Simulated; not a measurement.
### FeNi3: spectral function in the small cell's zone

It takes space group Pm-3m (No. 221, cubic). The conventional cell has a = 3.545 Å, b = 3.545 Å, c = 3.545 Å, α = 90.00°, β = 90.00°, γ = 90.00°. Ni has 8 Ni at 2.51 Å and 4 Fe at 2.51 Å nearest. Nearest to Fe lie 12 Ni at 2.51 Å. Farther neighbours are not listed.

- method: DFT, PBE, plane-wave PAW, default files, scalar-relativistic (and 1 further level or step)
- program: unnamed code
- settings of one run: cutoff 420 eV, 10×10×10 k-mesh, Fermi-Dirac occupations, smearing width 0.05 eV, collinear spin, photon energies (21.2, 100, 1486.7, 5950) eV, gaussian fwhm 0.35 eV, lorentzian fwhm at zero 0.2 eV, sample temperature 77 K, light linear, analyser angle 54.7 deg from the beam (unpolarised) or the polarisation (linear), emission gaussian fwhm 0.5 eV, DOS k mesh 14×14×14, DOS method tetrahedron, spectral half width 0.15 eV, supercell matrix ([-1, 1, 1], [1, -1, 1], [1, 1, -1]), primitive lattice ([0.0, 1.7725, 1.7725], [1.7725, 0.0, 1.7725], [1.7725, 1.7725, 0.0]) Å, paw, starting moments 1 1 1 3 μB
- cost: 2 runs, 50 s in all on 2 threads of Arm Neoverse V1, shared host (the runs of this entry)
- notes: The run is spin-polarised, with a total moment of 4.80 μB a cell (absolute 5.30). The program’s warnings: moment headroom below auto.
- least gap of the main run, on its meshes and path: under 0.05 eV or none
- weight of the stored levels near the edges (6 eV each way at most) held by levels of under half a state: 31 %, in 16.2 levels a point
- strongest listed peak within 13 eV of the zero, at 1486.7 eV: 1.1 eV binding, mostly Ni 3d
- strongest listed peak within 13 eV of the zero, at 21.2 eV: 1.1 eV binding, mostly Ni 3d
- Ni 3d centre of the filled part: -2.18 eV (8.8 states an atom)

In FeNi3, 52 % of the unfolded weight of the stored levels near the edges (6 eV each way at most) lies in levels of weight 0.8 or more, which follow one band of the small cell, and 31 % in levels under 0.5 (counting the strongest levels, 40 or so a point); close or degenerate levels can share a band's weight without a visible splitting, and the cell has no clear gap on its mesh. At 21.2 eV the valence spectrum has its highest listed peaks within 10.2 eV at 1.1 eV (Ni 3d), 2.1 eV (Ni 3d), 2.5 eV (Ni 3d) and 3.9 eV (Ni 3d).

[Hosts, paths, dates, database ids (printed as entryN), source tags and the programs' standing remarks are cut or masked in the printed files.]

[Maps of the electrostatic potential energy from the program leave out the sawtooth potential of an applied field or a dipole correction, so their vacuum need not be flat; work functions include it.]
